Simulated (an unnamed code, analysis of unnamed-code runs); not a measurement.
# Migration in Ge3N4 (P6_3/m): Li_i hop between interstitial places, charge 0, part 7 of 7

How high is the barrier when Li changes place in Ge3N4 (P6_3/m)? The case: Li_i hop between interstitial places, charge 0, in a cell of 56 host atoms with 1 Li put in.

unnamed code; plane-wave PAW DFT, PBEsol; nudged elastic band between two relaxed defect structures; PAW set soft_1.

So far. Step 4 (Nudged elastic band, charge 0): The band met its tolerance of 0.04 eV/Å after 5 iterations, with image 3 on top (the start counts as 0). Li57, which moves farthest between the ends, has 6 N at 2.42 to 2.61 Å nearest at the start and 3 N at 2.29 to 2.35 Å at the top.

### Step 11. Single point at the top of the path, PBEsol

A single point at the top of the band gives the levels near the gap and the populations there.

This step: plane-wave PAW DFT, PBEsol; single point of a defect supercell on a structure of the PBEsol path; PAW set soft_1.

The input, q0_M1.top.probe/input.yaml:

```yaml
crystal:
  lattice:
    - [8.05725114, -3.0e-08, 0.0]
    - [-4.02862554, 6.97778418, 0.0]
    - [0.0, 0.0, 12.33860571]
  atoms:
    - { symbol: Ge, position: [0.83171162, 0.24070359, 0.18645025] }
    - { symbol: Ge, position: [0.59269674, 0.83167834, 0.06210622] }
    - { symbol: Ge, position: [0.23809176, 0.40516289, 0.06183517] }
    - { symbol: Ge, position: [0.76234164, 0.59494292, 0.18648975] }
    - { symbol: Ge, position: [0.40863187, 0.16825149, 0.18677605] }
    - { symbol: Ge, position: [0.16883816, 0.76045461, 0.0622859] }
    - { symbol: "N", position: [0.66737023, 0.33553176, 0.18831015] }
    - { symbol: "N", position: [0.33326696, 0.66495935, 0.0639928] }
    - { symbol: "N", position: [0.66773328, 0.9762113, 0.18717179] }
    - { symbol: "N", position: [0.69744125, 0.67370709, 0.06224375] }
    - { symbol: "N", position: [0.97582255, 0.30647256, 0.06220289] }
    - { symbol: "N", position: [0.02475555, 0.69402395, 0.18723642] }
    - { symbol: "N", position: [0.33331514, 0.0242907, 0.06237184] }
    - { symbol: "N", position: [0.30210729, 0.32503429, 0.1866649] }
    - { symbol: Ge, position: [0.83297138, 0.24456631, 0.43752207] }
    - { symbol: Ge, position: [0.59160901, 0.83184185, 0.31141043] }
    - { symbol: Ge, position: [0.23762689, 0.40358677, 0.31125912] }
    - { symbol: Ge, position: [0.75614242, 0.59234776, 0.43814513] }
    - { symbol: Ge, position: [0.40938684, 0.16612486, 0.43780008] }
    - { symbol: Ge, position: [0.16752288, 0.75888685, 0.31190727] }
    - { symbol: "N", position: [0.66605461, 0.33542473, 0.43757561] }
    - { symbol: "N", position: [0.33267186, 0.66377438, 0.31665898] }
    - { symbol: "N", position: [0.69425471, 0.97574705, 0.4376279] }
    - { symbol: "N", position: [0.69943765, 0.67619657, 0.31180054] }
    - { symbol: "N", position: [0.9753847, 0.30918029, 0.31192383] }
    - { symbol: "N", position: [0.02410761, 0.72189551, 0.43789481] }
    - { symbol: "N", position: [0.33546698, 0.02320224, 0.31223683] }
    - { symbol: "N", position: [0.2665462, 0.29019666, 0.43717698] }
    - { symbol: Ge, position: [0.83176524, 0.24073388, 0.68850485] }
    - { symbol: Ge, position: [0.59162831, 0.8317657, 0.56384903] }
    - { symbol: Ge, position: [0.23793304, 0.40356454, 0.56319124] }
    - { symbol: Ge, position: [0.76222566, 0.59477357, 0.68943681] }
    - { symbol: Ge, position: [0.40847107, 0.168246, 0.6885954] }
    - { symbol: Ge, position: [0.1675295, 0.759037, 0.56383155] }
    - { symbol: "N", position: [0.66720082, 0.33535195, 0.68696866] }
    - { symbol: "N", position: [0.33255096, 0.66370587, 0.55866061] }
    - { symbol: "N", position: [0.66788645, 0.97620081, 0.68798505] }
    - { symbol: "N", position: [0.69951696, 0.67631606, 0.56429023] }
    - { symbol: "N", position: [0.97569328, 0.31020101, 0.56295619] }
    - { symbol: "N", position: [0.02460503, 0.69409614, 0.68849766] }
    - { symbol: "N", position: [0.33612145, 0.02309883, 0.56328386] }
    - { symbol: "N", position: [0.30196226, 0.32505771, 0.68796627] }
    - { symbol: Ge, position: [0.83197555, 0.23988747, 0.93753925] }
    - { symbol: Ge, position: [0.59255449, 0.83163876, 0.81311155] }
    - { symbol: Ge, position: [0.23788423, 0.404994, 0.81286827] }
    - { symbol: Ge, position: [0.76270948, 0.594859, 0.93790269] }
    - { symbol: Ge, position: [0.40806246, 0.16878615, 0.93768447] }
    - { symbol: Ge, position: [0.16875605, 0.76042167, 0.81324273] }
    - { symbol: "N", position: [0.66758638, 0.33524269, 0.9376733] }
    - { symbol: "N", position: [0.33306577, 0.66483593, 0.81133651] }
    - { symbol: "N", position: [0.66705937, 0.97589921, 0.93759981] }
    - { symbol: "N", position: [0.69708681, 0.6734381, 0.8136144] }
    - { symbol: "N", position: [0.9756655, 0.30652076, 0.81276494] }
    - { symbol: "N", position: [0.02496836, 0.69324735, 0.9378204] }
    - { symbol: "N", position: [0.33327652, 0.02430447, 0.81306855] }
    - { symbol: "N", position: [0.30373952, 0.32733179, 0.937372] }
    - { symbol: Li, position: [0.99513163, 0.99563714, 0.43517122] }
basis:
  ecutwfc: 420
  xc_grid: 2
hamiltonian:
  xc: pbesol
  pseudopotentials: { kind: paw, paw: { folder: soft_1 }, xc_functional: pbe }
kpoints:
  mp_grid: { grid: [1, 1, 1], shift: [0.25, 0.25, 0.25] }
magnetization:
  spin_polarized: true
  initial_magnetization: 1
  spin_locking: { lock_magnetization: hard }
scf:
  occupations: { method: fixed }
  max_iter: 120
output:
  forces: true
  eigenvalues: true
  eigenstates: { localisation: true }
  populations: true
  write_density: true
  write_potential: true
  volumetric_format: npy
  elf: true
checkpoint:
  write: "../q0_M1.top.probe.run"
  compress: false
  write_wavefunctions: false
  write_every: 100000
```

On the command line:

```bash
$ dft run input.yaml --threads 4 --pin off --max-ram 8478MiB --backend cpu --events-out ev --progress --plain --runs-dir out
```

Numbers of over 12 decimals in the logs are rounded to 6 here.

Log:

```text
Engine: dft, x86_64-unknown-linux-gnu
Pseudopotentials: kind: paw
Pseudopotential: Ge, paw, valence charge 14, recommended cutoff 420 eV (normal), soft_1/Ge.paw
Pseudopotential: N, paw, valence charge 5, recommended cutoff 420 eV (normal), soft_1/N.paw
Pseudopotential: Li, paw, valence charge 3, recommended cutoff 420 eV (normal), soft_1/Li.paw
Functional definition: PBEsol
  exchange = pbesol_x
  correlation = pbesol_c
Crystal: 57 atoms, lattice volume = 693.698 Å³
Basis set: ecut = 420 eV, 13655 PW (Γ), exchange–correlation on 108×108×180 points (8 copies of the dense FFT grid, shifted against one another)
Bands: 307, of which v1, the nominal top of the filled ones, is band 250 counted from 1 (249 counted from 0)
Symmetry: 1 space group operations
Space group: P1 (ITA 1), of the structure as read, at distance tolerance 8.9e-5 Å
Magnetic group: BNS 1.1 (UNI 1), of the structure as read, at distance tolerance 8.9e-5 Å
k-points: 1
Non-local potential: Ge, projectors of the file, l = 0: 2, l = 1: 2, l = 2: 3, l = 3: 1
[...]
SCF iter   8: F=—  HF=-114406.357413 eV  |F-HF|=—  |Δ(HF+E_count)|=   2.18e-4  Δρ=4.13e-5 (↑4.06e-5 ↓4.13e-5)  dr2=8.33e-5  dr2_m=3.00e-7  M=1.000 μB ∫|m|=1.080 μB  β_m=0.85  ethr=1.28e-7  ⟨swp⟩=2.0  Hψ=999  notcnv=0  defer=97
SCF iter   9: F=—  HF=-114406.357976 eV  |F-HF|=—  |Δ(HF+E_count)|=   5.63e-4  Δρ=2.14e-5 (↑2.14e-5 ↓2.12e-5)  dr2=2.19e-5  dr2_m=9.11e-8  M=1.000 μB ∫|m|=1.080 μB  β_m=0.81  ethr=1.67e-8  ⟨swp⟩=2.0  Hψ=871  notcnv=0  defer=97
SCF iter  10: F=—  HF=-114406.358001 eV  |F-HF|=—  |Δ(HF+E_count)|=   2.49e-5  Δρ=1.05e-5 (↑1.05e-5 ↓1.02e-5)  dr2=3.52e-6  dr2_m=1.10e-8  M=1.000 μB ∫|m|=1.080 μB  β_m=0.74  ethr=4.40e-9  ⟨swp⟩=3.0  Hψ=776  notcnv=0  defer=97
SCF iter  11: F=—  HF=-114406.358003 eV  |F-HF|=—  |Δ(HF+E_count)|=   1.77e-6  Δρ=3.27e-6 (↑3.20e-6 ↓3.27e-6)  dr2=3.09e-7  dr2_m=1.85e-9  M=1.000 μB ∫|m|=1.080 μB  β_m=0.81  ethr=7.05e-10  ⟨swp⟩=2.0  Hψ=774  notcnv=0  defer=97
SCF iter  12: F=-114406.358003 eV  HF=-114406.358003 eV  |F-HF|=2.80e-8  |Δ(HF+E_count)|=   4.07e-7  Δρ=1.48e-6 (↑1.48e-6 ↓1.34e-6)  dr2=6.21e-8  dr2_m=3.16e-10  M=1.000 μB ∫|m|=1.080 μB  ethr=2.00e-11  ⟨swp⟩=18.0  Hψ=5061  notcnv=0
SCF 1 converged in 12 iterations: F = -114406.358003 eV  dr2 = 6.21e-8
[...]
```

The job ended after 40 s (4 threads of Intel Xeon Platinum 8259CL at 2.50GHz (Skylake/Cascade Lake), shared host; peak memory 2.4 GiB).

The run was cut off at the time limit after its SCF loop had closed; no result of it is taken.

### Step 12. What came out

```
barrier forward                         : 0.02 eV
barrier backward                        : 0.01 eV
end less start                          : 0.01 eV
hop length                              : 1.40 Å
band iterations, as the log counts them : 5
```

What this shows: The top of the band lies 0.02 eV above the start and 0.01 eV above the end. At the top Li57 stands 2.29 Å from its nearest N, 0.14 Å closer than at the start. The order of the top as a saddle was not checked for all atoms, so a bent path could be lower. Keep in mind: one k-point off the zone centre stands for the whole zone; periodic copies of the defect are only 8.1 Å apart; PBEsol makes the gap too small and tends to spread out bound carriers.

[Logs are printed without paths, hosts, clocks, repeated set-up lines and the standing remarks that a program may print on its own settings, such as how far it seeks lower states.]

[Hosts, paths, dates, database ids (printed as entryN), source tags and the programs' standing remarks are cut or masked in the printed files.]
